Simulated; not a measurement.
# The substitutional impurity Cl_C in CaC2 (C2/c) at charge 0

Wanted: the geometry of Cl_C at charge 0 in CaC2 (C2/c), and the states that it brings. We take a cell of 48 host atoms with 1 C taken out and 1 Cl put in.

Method: plane-wave PAW DFT, PBEsol; relaxation and single points of a defect supercell.

## 1. Starting point

The cell holds 48 atoms: 16 Ca, 31 C and 1 Cl. Cell: a = 11.777 Å, b = 9.273 Å, c = 11.777 Å, α = 104.5°, β = 139.4°, γ = 93.2°. It derives from CaC2 (space group C2/c). Nearest the centre at fractional (0.461, 0.673, 0.573): Cl20 at 0.00 Å, C44 at 1.26 Å, Ca8 at 2.54 Å, Ca6 at 2.61 Å, Ca4 at 2.74 Å, Ca11 at 2.81 Å, Ca10 at 3.07 Å, C48 at 3.30 Å.

Screening for the image-charge correction: ε∞ = principal values (3.78, 4.25, 4.30), ε0 = principal values (8.72, 9.07, 9.94), computed on the host (DFPT, PBEsol).

The cell's shortest repeat is 8.2 Å.

The run is spin-polarised, with the moment locked to 1 μB.

## 2. Geometry, PBEsol

Each atom starts 0.08 Å or so off its site in a random direction. Forces are taken at the zone centre alone. The electron count is odd, so at least one spin is unpaired; this run locks the moment at 1 μB.

The input, q0_M1.relax/input.yaml:

```yaml
crystal:
  lattice:
    - [-8.61654781, 4.08413079, 6.91167668]
    - [4.42274281, -4.08413079, 7.05344166]
    - [8.61654781, 4.08413079, -6.91167668]
  atoms:
    - { symbol: Ca, position: [0.03900783, 0.125, 0.41400783] }
    - { symbol: Ca, position: [0.03900783, 0.625, 0.91400783] }
    - { symbol: Ca, position: [0.28900783, 0.375, 0.91400783] }
    - { symbol: Ca, position: [0.28900783, 0.875, 0.41400783] }
    - { symbol: Ca, position: [0.53900783, 0.125, 0.91400783] }
    - { symbol: Ca, position: [0.53900783, 0.625, 0.41400783] }
    - { symbol: Ca, position: [0.78900783, 0.375, 0.41400783] }
    - { symbol: Ca, position: [0.78900783, 0.875, 0.91400783] }
    - { symbol: Ca, position: [0.21099217, 0.125, 0.08599217] }
    - { symbol: Ca, position: [0.21099217, 0.625, 0.58599217] }
    - { symbol: Ca, position: [0.46099217, 0.375, 0.58599217] }
    - { symbol: Ca, position: [0.46099217, 0.875, 0.08599217] }
    - { symbol: Ca, position: [0.71099217, 0.125, 0.58599217] }
    - { symbol: Ca, position: [0.71099217, 0.625, 0.08599217] }
    - { symbol: Ca, position: [0.96099217, 0.375, 0.08599217] }
    - { symbol: Ca, position: [0.96099217, 0.875, 0.58599217] }
    - { symbol: C, position: [0.21053537, 0.42292392, 0.07269635] }
    - { symbol: C, position: [0.21053537, 0.92292392, 0.57269635] }
    - { symbol: C, position: [0.46053537, 0.17292392, 0.07269635] }
    - { symbol: C, position: [0.46053537, 0.67292392, 0.57269635] }
    - { symbol: C, position: [0.71053537, 0.42292392, 0.57269635] }
    - { symbol: C, position: [0.71053537, 0.92292392, 0.07269635] }
    - { symbol: C, position: [0.96053537, 0.17292392, 0.57269635] }
    - { symbol: C, position: [0.96053537, 0.67292392, 0.07269635] }
    - { symbol: C, position: [0.14977243, 0.07707608, 0.28761145] }
    - { symbol: C, position: [0.14977243, 0.57707608, 0.78761145] }
    - { symbol: C, position: [0.39977243, 0.32707608, 0.78761145] }
    - { symbol: C, position: [0.39977243, 0.82707608, 0.28761145] }
    - { symbol: C, position: [0.64977243, 0.07707608, 0.78761145] }
    - { symbol: C, position: [0.64977243, 0.57707608, 0.28761145] }
    - { symbol: C, position: [0.89977243, 0.32707608, 0.28761145] }
    - { symbol: C, position: [0.89977243, 0.82707608, 0.78761145] }
    - { symbol: C, position: [0.10022757, 0.17292392, 0.21238855] }
    - { symbol: C, position: [0.10022757, 0.67292392, 0.71238855] }
    - { symbol: C, position: [0.35022757, 0.42292392, 0.71238855] }
    - { symbol: C, position: [0.35022757, 0.92292392, 0.21238855] }
    - { symbol: C, position: [0.60022757, 0.17292392, 0.71238855] }
    - { symbol: C, position: [0.60022757, 0.67292392, 0.21238855] }
    - { symbol: C, position: [0.85022757, 0.42292392, 0.21238855] }
    - { symbol: C, position: [0.85022757, 0.92292392, 0.71238855] }
    - { symbol: C, position: [0.03946463, 0.32707608, 0.92730365] }
    - { symbol: C, position: [0.03946463, 0.82707608, 0.42730365] }
    - { symbol: C, position: [0.28946463, 0.07707608, 0.92730365] }
    - { symbol: C, position: [0.28946463, 0.57707608, 0.42730365] }
    - { symbol: C, position: [0.53946463, 0.32707608, 0.42730365] }
    - { symbol: C, position: [0.53946463, 0.82707608, 0.92730365] }
    - { symbol: C, position: [0.78946463, 0.07707608, 0.42730365] }
    - { symbol: C, position: [0.78946463, 0.57707608, 0.92730365] }
  supercell: [1, 1, 1]
  defects: [{ substitution: { at: 19, symbol: Cl } }]
basis:
  ecutwfc: 420
  xc_grid: 2
hamiltonian:
  xc: pbesol
kpoints:
  mp_grid: { grid: [1, 1, 1] }
magnetization:
  spin_polarized: true
  initial_magnetization: 1
  spin_locking: { lock_magnetization: hard }
scf:
  occupations: { method: fixed }
  max_iter: 100
output:
  forces: true
  charged_corrections:
    epsilon: [[3.83, 0.0, 0.14], [0.0, 4.3, 0.0], [0.14, 0.0, 4.2]]
    static_epsilon: [[9.28, 0.0, -0.37], [0.0, 8.72, 0.0], [-0.37, 0.0, 9.73]]
relax:
  f_tol: 0.02
  max_steps: 80
  random_displacement: { amplitude: 0.08, seed: 5047 }
checkpoint:
  write: "../q0_M1.relax.run"
  compress: false
  write_wavefunctions: true
  write_every: 100000
```

On the command line:

```console
$ dft run input.yaml --threads 2 --pin off --max-ram 3768MiB --backend cpu --events-out ev --progress --plain --runs-dir out
```

Numbers of over 12 decimals in the logs are rounded to 6 here.

Log:

```text
[... repeated set-up lines and file paths are left out, and long positions are rounded to six places ...]
Engine: dft, x86_64-unknown-linux-gnu
Pseudopotentials: kind: paw
Pseudopotential: Ca, paw, valence charge 10, recommended cutoff 420 eV (normal), Ca.paw
Pseudopotential: C, paw, valence charge 4, recommended cutoff 420 eV (normal), C.paw
Pseudopotential: Cl, paw, valence charge 7, recommended cutoff 420 eV (normal), Cl.paw
Functional definition: PBEsol
  exchange = pbesol_x
  correlation = pbesol_c
Crystal: 48 atoms, lattice volume = 746.129 Å³
Basis set: ecut = 420 eV, 14601 PW (Γ), exchange–correlation on 160×128×160 points (8 copies of the dense FFT grid, shifted against one another)
Bands: 194, of which v1, the nominal top of the filled ones, is band 146 counted from 1 (145 counted from 0)
Symmetry: 1 space group operations
k-points: 1
Non-local potential: Ca, projectors of the file, l = 0: 3, l = 1: 2, l = 2: 2
Non-local potential: C, projectors of the file, l = 0: 2, l = 1: 2, l = 2: 1
Non-local potential: Cl, projectors of the file, l = 0: 2, l = 1: 2, l = 2: 2
PAW form: soft (Blöchl's): semilocal exchange-correlation on the pseudo side does not see the compensation charge
PAW frozen core: Ca, regenerated for the run's functional, and the local potential with it (the file was generated under x = pbe(κ = 0.804, μ = 0.219515), c = pbe(β = 0.066725))
PAW frozen core: C, regenerated for the run's functional, and the local potential with it (the file was generated under x = pbe(κ = 0.804, μ = 0.219515), c = pbe(β = 0.066725))
PAW frozen core: Cl, regenerated for the run's functional, and the local potential with it (the file was generated under x = pbe(κ = 0.804, μ = 0.219515), c = pbe(β = 0.066725))
PAW one-centre angular grid: Ca, 110 points (default); XC on 64 Gauss nodes
PAW one-centre angular grid: C, 110 points (default); XC on 64 Gauss nodes
PAW one-centre angular grid: Cl, 110 points (default); XC on 64 Gauss nodes
Initial density: superposition of atomic densities (chi_scale 0.1, normalization cell, long waves kept (reshape's long-wave potential 0.29 eV rms))
Starting moments: Σ|m| = 1 μB on 48 of 48 sites
Initial wavefunctions: pseudopotential atomic-orbital guess
Functional: x = pbesol(κ = 0.804, μ = 0.123457), c = pbesol(β = 0.046)
SCF iter   1: F=—  HF=-37427.731841 eV  |F-HF|=—  |Δ(HF+E_count)|=         —  Δρ=4.82e-2 (↑4.74e-2 ↓4.82e-2)  dr2=1.14e2  dr2_m=1.24e-2  M=1.000 μB ∫|m|=1.011 μB  β_m=0.30  ethr=3.10e-3  ⟨swp⟩=4.0  Hψ=1158  notcnv=0  defer=90
preconditioner: auto → Resta (q_TF=auto, 2.332 Å⁻¹)  ε∞=4.3  [insulator: Δε(μ)=0.073 eV  Ē_g=9.216 eV  n_scr=162 (ndim 8)  ℏωp=16.7 eV  f_vac=0.000  ε∞_Penn≈4.3]
spin=Collinear: Resta preconditioning applied to the charge; magnetization (m = ρ↑ − ρ↓) channel mixes plain (no charge-response kernel on spin).
SCF iter   2: F=—  HF=-37407.540302 eV  |F-HF|=—  |Δ(HF+E_count)|=    2.02e1  Δρ=3.11e-2 (↑3.03e-2 ↓3.11e-2)  dr2=3.67e1  dr2_m=1.10e-2  M=1.000 μB ∫|m|=1.015 μB  β_m=0.50  ethr=3.10e-3  ⟨swp⟩=5.0  Hψ=586  notcnv=0  defer=92
SCF iter   3: F=—  HF=-37398.874576 eV  |F-HF|=—  |Δ(HF+E_count)|=    8.67e0  Δρ=1.40e-2 (↑1.40e-2 ↓1.20e-2)  dr2=6.30e0  dr2_m=9.03e-2  M=1.000 μB ∫|m|=1.073 μB  β_m=0.60  ethr=3.10e-3  ⟨swp⟩=4.0  Hψ=826  notcnv=0  defer=88
SCF iter   4: F=—  HF=-37398.195624 eV  |F-HF|=—  |Δ(HF+E_count)|=   6.79e-1  Δρ=8.31e-3 (↑5.33e-3 ↓8.31e-3)  dr2=1.38e0  dr2_m=1.18e-1  M=1.000 μB ∫|m|=1.103 μB  β_m=0.59  ethr=2.16e-3  ⟨swp⟩=3.5  Hψ=681  notcnv=0  defer=90
SCF iter   5: F=—  HF=-37398.117911 eV  |F-HF|=—  |Δ(HF+E_count)|=   7.77e-2  Δρ=4.35e-3 (↑1.92e-3 ↓4.35e-3)  dr2=2.09e-1  dr2_m=3.90e-2  M=1.000 μB ∫|m|=1.130 μB  β_m=0.72  ethr=4.74e-4  ⟨swp⟩=3.0  Hψ=605  notcnv=0  defer=93
SCF iter   6: F=—  HF=-37398.162397 eV  |F-HF|=—  |Δ(HF+E_count)|=   4.45e-2  Δρ=1.75e-3 (↑9.03e-4 ↓1.75e-3)  dr2=8.00e-2  dr2_m=3.14e-3  M=1.000 μB ∫|m|=1.166 μB  β_m=0.78  ethr=7.19e-5  ⟨swp⟩=3.0  Hψ=567  notcnv=0  defer=93
SCF iter   7: F=—  HF=-37398.157695 eV  |F-HF|=—  |Δ(HF+E_count)|=   4.70e-3  Δρ=8.91e-4 (↑4.60e-4 ↓8.91e-4)  dr2=1.59e-2  dr2_m=8.17e-4  M=1.000 μB ∫|m|=1.165 μB  β_m=0.73  ethr=2.75e-5  ⟨swp⟩=3.0  Hψ=557  notcnv=0  defer=93
SCF iter   8: F=—  HF=-37398.156429 eV  |F-HF|=—  |Δ(HF+E_count)|=   1.27e-3  Δρ=4.69e-4 (↑1.98e-4 ↓4.69e-4)  dr2=4.29e-3  dr2_m=2.64e-4  M=1.000 μB ∫|m|=1.163 μB  β_m=0.74  ethr=5.47e-6  ⟨swp⟩=2.0  Hψ=510  notcnv=0  defer=93
SCF iter   9: F=—  HF=-37398.155983 eV  |F-HF|=—  |Δ(HF+E_count)|=   4.45e-4  Δρ=1.65e-4 (↑1.02e-4 ↓1.65e-4)  dr2=7.64e-4  dr2_m=3.37e-5  M=1.000 μB ∫|m|=1.160 μB  β_m=0.82  ethr=1.47e-6  ⟨swp⟩=2.5  Hψ=649  notcnv=0  defer=92
SCF iter  10: F=—  HF=-37398.155872 eV  |F-HF|=—  |Δ(HF+E_count)|=   1.11e-4  Δρ=5.47e-5 (↑4.02e-5 ↓5.47e-5)  dr2=8.60e-5  dr2_m=3.05e-6  M=1.000 μB ∫|m|=1.158 μB  β_m=0.78  ethr=2.62e-7  ⟨swp⟩=3.0  Hψ=614  notcnv=0  defer=93
SCF iter  11: F=—  HF=-37398.155865 eV  |F-HF|=—  |Δ(HF+E_count)|=   7.04e-6  Δρ=2.81e-5 (↑1.31e-5 ↓2.81e-5)  dr2=1.43e-5  dr2_m=1.10e-6  M=1.000 μB ∫|m|=1.157 μB  β_m=0.73  ethr=2.95e-8  ⟨swp⟩=2.0  Hψ=457  notcnv=0  defer=93
SCF iter  12: F=-37398.155864 eV  HF=-37398.155864 eV  |F-HF|=1.61e-7  |Δ(HF+E_count)|=   6.52e-7  Δρ=4.54e-6 (↑4.23e-6 ↓4.54e-6)  dr2=4.25e-7  dr2_m=3.30e-8  M=1.000 μB ∫|m|=1.157 μB  ethr=3.44e-9  ⟨swp⟩=4.5  Hψ=1076  notcnv=0
SCF 1 converged in 12 iterations: F = -37398.155864 eV  dr2 = 4.25e-7
  greatest PAW one-centre occupation: 0.996 electrons in one spin orbital (limit 2), on the Ca atom at site 9 (counted from 0), in its partial waves of l = 0
relax step   1: F+E_penalty+E_count = -37398.15586449 eV  Δ(F+E_penalty+E_count) = +0.000e0 eV  max|allowed force component| = 1.462e1 eV/Å  Δτ_max = 0.0000 Å  (12 SCF iters, dr2 threshold 1.00e-5 eV, accepted)
[... the SCF cycles and remarks between the steps are left out from here to the last step ...]
relax step   2: F+E_penalty+E_count = -37402.48317982 eV  Δ(F+E_penalty+E_count) = -4.327e0 eV  max|allowed force component| = 7.263e0 eV/Å  Δτ_max = 0.1948 Å  (8 SCF iters, dr2 threshold 1.00e-4 eV, accepted)
relax step   3: F+E_penalty+E_count = -37403.37840402 eV  Δ(F+E_penalty+E_count) = -8.952e-1 eV  max|allowed force component| = 3.672e0 eV/Å  Δτ_max = 0.2000 Å  (8 SCF iters, dr2 threshold 1.00e-4 eV, accepted)
relax step   4: F+E_penalty+E_count = -37403.58986853 eV  Δ(F+E_penalty+E_count) = -2.115e-1 eV  max|allowed force component| = 8.532e-1 eV/Å  Δτ_max = 0.1952 Å  (9 SCF iters, dr2 threshold 1.00e-4 eV, accepted)
[...]
relax step   8: F+E_penalty+E_count = -37403.77804482 eV  Δ(F+E_penalty+E_count) = -2.767e-2 eV  max|allowed force component| = 1.003e-1 eV/Å  Δτ_max = 0.1000 Å  (11 SCF iters, accepted)
relax step   9: F+E_penalty+E_count = -37403.77413342 eV  Δ(F+E_penalty+E_count) = +3.911e-3 eV  max|allowed force component| = 8.489e-2 eV/Å  Δτ_max = 0.0600 Å  (8 SCF iters, dr2 threshold 1.74e-6 eV, rejected (line search))
relax step  10: F+E_penalty+E_count = -37403.78046072 eV  Δ(F+E_penalty+E_count) = -2.416e-3 eV  max|allowed force component| = 8.152e-2 eV/Å  Δτ_max = 0.0269 Å  (10 SCF iters, accepted)
relax step  11: F+E_penalty+E_count = -37403.78059586 eV  Δ(F+E_penalty+E_count) = -1.351e-4 eV  max|allowed force component| = 4.281e-2 eV/Å  Δτ_max = 0.0169 Å  (7 SCF iters, dr2 threshold 1.15e-6 eV, accepted)
relax step  12: F+E_penalty+E_count = -37403.78024271 eV  Δ(F+E_penalty+E_count) = +3.531e-4 eV  max|allowed force component| = 2.723e-2 eV/Å  Δτ_max = 0.0275 Å  (8 SCF iters, dr2 threshold 5.06e-7 eV, rejected (line search))
SCF iter   1: F=—  HF=-37403.782095 eV  |F-HF|=—  |Δ(HF+E_count)|=         —  Δρ=5.79e-4 (↑5.79e-4 ↓5.75e-4)  dr2=5.66e-3  dr2_m=5.19e-4  M=1.000 μB ∫|m|=1.212 μB  β_m=0.30  ethr=2.14e-5  ⟨swp⟩=5.0  Hψ=671  notcnv=0  defer=93
SCF iter   2: F=—  HF=-37403.781500 eV  |F-HF|=—  |Δ(HF+E_count)|=   5.94e-4  Δρ=3.98e-4 (↑3.98e-4 ↓3.97e-4)  dr2=2.20e-3  dr2_m=2.91e-4  M=1.000 μB ∫|m|=1.212 μB  β_m=0.55  ethr=1.95e-6  ⟨swp⟩=2.0  Hψ=536  notcnv=0  defer=93
SCF iter   3: F=—  HF=-37403.781376 eV  |F-HF|=—  |Δ(HF+E_count)|=   1.24e-4  Δρ=1.06e-4 (↑9.98e-5 ↓1.06e-4)  dr2=2.05e-4  dr2_m=2.19e-5  M=1.000 μB ∫|m|=1.212 μB  β_m=0.54  ethr=7.57e-7  ⟨swp⟩=2.0  Hψ=484  notcnv=0  defer=93
SCF iter   4: F=—  HF=-37403.781377 eV  |F-HF|=—  |Δ(HF+E_count)|=   1.75e-7  Δρ=3.53e-5 (↑2.84e-5 ↓3.53e-5)  dr2=1.21e-5  dr2_m=3.33e-6  M=1.000 μB ∫|m|=1.212 μB  β_m=0.67  ethr=7.03e-8  ⟨swp⟩=2.0  Hψ=458  notcnv=0  defer=87
SCF iter   5: F=—  HF=-37403.781236 eV  |F-HF|=—  |Δ(HF+E_count)|=   1.41e-4  Δρ=9.52e-6 (↑8.34e-6 ↓9.52e-6)  dr2=1.89e-6  dr2_m=2.09e-7  M=1.000 μB ∫|m|=1.212 μB  β_m=0.69  ethr=4.17e-9  ⟨swp⟩=2.0  Hψ=482  notcnv=0  defer=87
SCF iter   6: F=—  HF=-37403.781236 eV  |F-HF|=—  |Δ(HF+E_count)|=   3.28e-7  Δρ=4.73e-6 (↑4.41e-6 ↓4.73e-6)  dr2=6.76e-7  dr2_m=3.36e-8  M=1.000 μB ∫|m|=1.212 μB  β_m=0.64  ethr=6.49e-10  ⟨swp⟩=2.0  Hψ=464  notcnv=0  defer=87
iter 7 did not close the SCF: its close was put off for a magnetic moment that had not settled (scf_convergence_deferred on its scf_iter line)
SCF iter   7: F=-37403.781236 eV  HF=-37403.781236 eV  |F-HF|=1.26e-8  |Δ(HF+E_count)|=   1.68e-8  Δρ=1.93e-6 (↑1.50e-6 ↓1.93e-6)  dr2=4.32e-8  dr2_m=9.25e-9  M=1.000 μB ∫|m|=1.212 μB  β_m=0.77  ethr=3.44e-11  ⟨swp⟩=3.0  Hψ=1146  notcnv=0
iter 8 did not close the SCF: its close was put off for a magnetic moment that had not settled (scf_convergence_deferred on its scf_iter line)
SCF iter   8: F=-37403.781236 eV  HF=-37403.781236 eV  |F-HF|=2.08e-8  |Δ(HF+E_count)|=   3.24e-8  Δρ=9.64e-7 (↑8.05e-7 ↓9.64e-7)  dr2=3.02e-8  dr2_m=1.48e-9  M=1.000 μB ∫|m|=1.212 μB  β_m=0.67  ethr=1.49e-11  ⟨swp⟩=2.0  Hψ=1033  notcnv=0
SCF iter   9: F=-37403.781236 eV  HF=-37403.781236 eV  |F-HF|=2.76e-10  |Δ(HF+E_count)|=   1.30e-9  Δρ=4.02e-7 (↑2.48e-7 ↓4.02e-7)  dr2=1.53e-9  dr2_m=5.02e-10  M=1.000 μB ∫|m|=1.212 μB  ethr=1.04e-11  ⟨swp⟩=1.5  Hψ=861  notcnv=0
SCF 13 converged in 9 iterations: F = -37403.781236 eV  dr2 = 1.53e-9
relax step  13: F+E_penalty+E_count = -37403.78123628 eV  Δ(F+E_penalty+E_count) = -6.404e-4 eV  max|allowed force component| = 5.808e-3 eV/Å  Δτ_max = 0.0090 Å  (9 SCF iters, accepted)
NSCF: frozen V_eff on 1 k-points
the band table was solved once a step of the walk had ended and its energy, with any forces and stress, was formed, with the checks that follow a solve (1998 applications of the Hamiltonian). They found nothing against the state; [...]
SCF converged after 9 iterations
Stability checked in part: among states of this total moment the steps that led to this state did not find it unstable. No probe was made; neither looks for a lower state of another moment (fixed_total_moment; see scf.lower_state_search)
Magnetization: 1.0000 μB (146.0000 up, 145.0000 down)
Absolute magnetization: 1.2150 μB (∫|ρ↑−ρ↓|, with the PAW one-centre terms)
Spin contamination: 0.0169 ħ² per cell (⟨S²⟩ above its minimum at these occupations)
Per-site moments (μB) at R_I (Å): [(-0.000595353, 1.055224), (-0.000732966, 1.050090), (-0.000156629, 1.050887), [... 45 left out ...]
Free energy (F): -37403.781236 eV
Harris-Foulkes:  -37403.781236 eV  (|F-HF|=2.76e-10)
Internal energy: -37403.781236 eV  (E = F + TS)
E sigma→0 (E₀):  -37403.781236 eV
Fermi energy:    5.855195 (↑ 5.578208, ↓ 5.855195) eV
--- Per-component energies (eV) ---
  E_band       = -2317.732962
  E_kinetic    = 7285.616768
  E_local      = -15100.468188  (includes V_loc(G=0)·N_el)
  E_nonlocal   = 1934.723341
  E_hartree    = 4720.997041
  E_xc         = -3733.947338
  E_vxc        = -4652.274709  (∫ρ·V_xc dr)
  E_paw        = -16973.098648  (= ΣΔE_a)
  E_vpaw       = -1227.324409  (= ΣTr[D̂ρ^β])
  E_aug_tail   = 0.000211  (compensation charges beyond the density's cutoff)
  E_ewald      = -15540.237681
  E_core_change = 2.633257  (= ΣΔE_core)
  E_smearing   = -0.000000  (= −TS)
  E_closure    = 0.000000  (closes the sum)
  Σ components = -37403.781236   (vs F -37403.781236, Δ=0.00e0)
--- Forces (eV/Å), atoms counted from 1 ---
  atom   1  Ca    -0.00308080    -0.00016683     0.00034106
  atom   2  Ca    -0.00178938    -0.00195419    -0.00085068
  [... 1 atom left out ...]
  atom   4  Ca     0.00472143     0.00431335     0.00060958
  [... 1 atom left out ...]
  atom   6  Ca    -0.00188272     0.00145273    -0.00081447
  [... 1 atom left out ...]
  atom   8  Ca     0.00306261    -0.00272590     0.00101863
  [... 1 atom left out ...]
  atom  10  Ca    -0.00044002     0.00179207     0.00059825
  atom  11  Ca    -0.00092134    -0.00139879    -0.00320315
  [... 8 atoms left out ...]
  atom  20  Cl     0.00158056     0.00110409     0.00264964
  [... 8 atoms left out ...]
  atom  29  C      0.00020810    -0.00403006    -0.00059962
  [... 14 atoms left out ...]
  atom  44  C     -0.00131311    -0.00158749     0.00010644
  [... 1 atom left out ...]
  atom  46  C     -0.00026776    -0.00253029    -0.00178452
  [... 1 atom left out ...]
  atom  48  C      0.00223871     0.00338242     0.00539106
  max |Σ_I F_I| component: 2.45e-5 eV/Å
--- Band table (eV) ---
  k-point 0 ↑: bands = ["-33.5638", "-33.4210", "-33.3919", "-33.3779", [... 186 left out ...] "11.4892", "11.5399", "11.5826", "11.6557"]
  k-point 0 ↓: bands = ["-33.5615", "-33.4212", "-33.3921", "-33.3778", [... 186 left out ...] "11.5006", "11.5434", "11.5975", "11.6661"]
--- Relaxed structure (13 steps of the walk, 10 accepted, 0 SCFs on fresh bases) ---
  F+E_penalty+E_count = -37403.78123628 eV   max|allowed force component| = 5.808e-3 eV/Å
  atoms:
    - { symbol: Ca, position: [0.043968, 0.125911, 0.418878] }
    - { symbol: Ca, position: [0.036085, 0.622264, 0.916400] }
    [... 1 atom left out ...]
    - { symbol: Ca, position: [0.286354, 0.875193, 0.415128] }
    [... 1 atom left out ...]
    - { symbol: Ca, position: [0.547775, 0.621597, 0.403919] }
    [... 1 atom left out ...]
    - { symbol: Ca, position: [0.830697, 0.898664, 0.956933] }
    [... 1 atom left out ...]
    - { symbol: Ca, position: [0.200500, 0.622822, 0.581757] }
    - { symbol: Ca, position: [0.461207, 0.366393, 0.586060] }
    [... 8 atoms left out ...]
    - { symbol: Cl, position: [0.491376, 0.677116, 0.600008] }
    [... 8 atoms left out ...]
    - { symbol: C, position: [0.660015, 0.073762, 0.793662] }
    [... 14 atoms left out ...]
    - { symbol: C, position: [0.249072, 0.565657, 0.395422] }
    [... 1 atom left out ...]
    - { symbol: C, position: [0.538595, 0.829843, 0.925730] }
    [... 1 atom left out ...]
    - { symbol: C, position: [0.791283, 0.570980, 0.921058] }
```

Run time: 2.1 min. Hardware: 2 threads of Intel Xeon Platinum 8488C (Sapphire Rapids), shared host; peak memory 1.3 GiB.

The steps of the relaxation:

```csv
step,energy less that of the first step (eV),largest force component (eV/Å)
1,0.0000,14.6229
2,-4.3273,7.2634
3,-5.2225,3.6720
4,-5.4340,0.8532
5,-5.5794,0.5077
6,-5.5945,0.2416
7,-5.5255,0.5679
8,-5.6222,0.1003
9,-5.6183,0.0849
10,-5.6246,0.0815
11,-5.6247,0.0428
12,-5.6244,0.0272
13,-5.6254,0.0058
```

Relaxation steps 7, 9, 12 were tried and not accepted.

The atoms that moved most (Å, from the sites as typed, ahead of the random displacement, the mean shift of all atoms taken out):

| atom | dx | dy | dz | length |
| --- | --- | --- | --- | --- |
| Ca8 | 0.118 | 0.244 | 0.162 | 0.316 |
| C44 | 0.026 | -0.253 | -0.136 | 0.288 |
| Cl20 | -0.009 | 0.216 | 0.057 | 0.224 |
| Ca6 | -0.175 | 0.004 | 0.110 | 0.206 |
| C30 | -0.110 | -0.010 | 0.045 | 0.119 |
| C24 | 0.108 | -0.029 | -0.011 | 0.113 |
| C35 | 0.050 | 0.038 | 0.090 | 0.110 |
| C25 | 0.037 | 0.078 | 0.062 | 0.107 |

The largest force component ends at 0.0058 eV/Å, within the tolerance of 0.02 eV/Å. The energy fell by 5.63 eV, counted from the randomly displaced start.

Neighbours of Cl20 at the end:

```csv
atom,distance (Å)
C44,1.732
Ca8,2.667
Ca6,2.795
Ca11,2.831
Ca4,2.907
C48,3.115
Ca10,3.267
C29,3.285
C46,3.314
```

(Part 1 of 2 ends here.)

[Logs are printed without paths, hosts, clocks, repeated set-up lines and the standing remarks that a program may print on its own settings, such as how far it seeks lower states.]

[Hosts, paths, dates, database ids (printed as entryN), source tags and the programs' standing remarks are cut or masked in the printed files.]

[A defect's name tells the site on which it was built; relaxed atoms can leave that site.]

[For some hosts the program warned that the k-mesh of the response run may be too coarse for force constants and the static dielectric constant; such warnings are not shown here.]
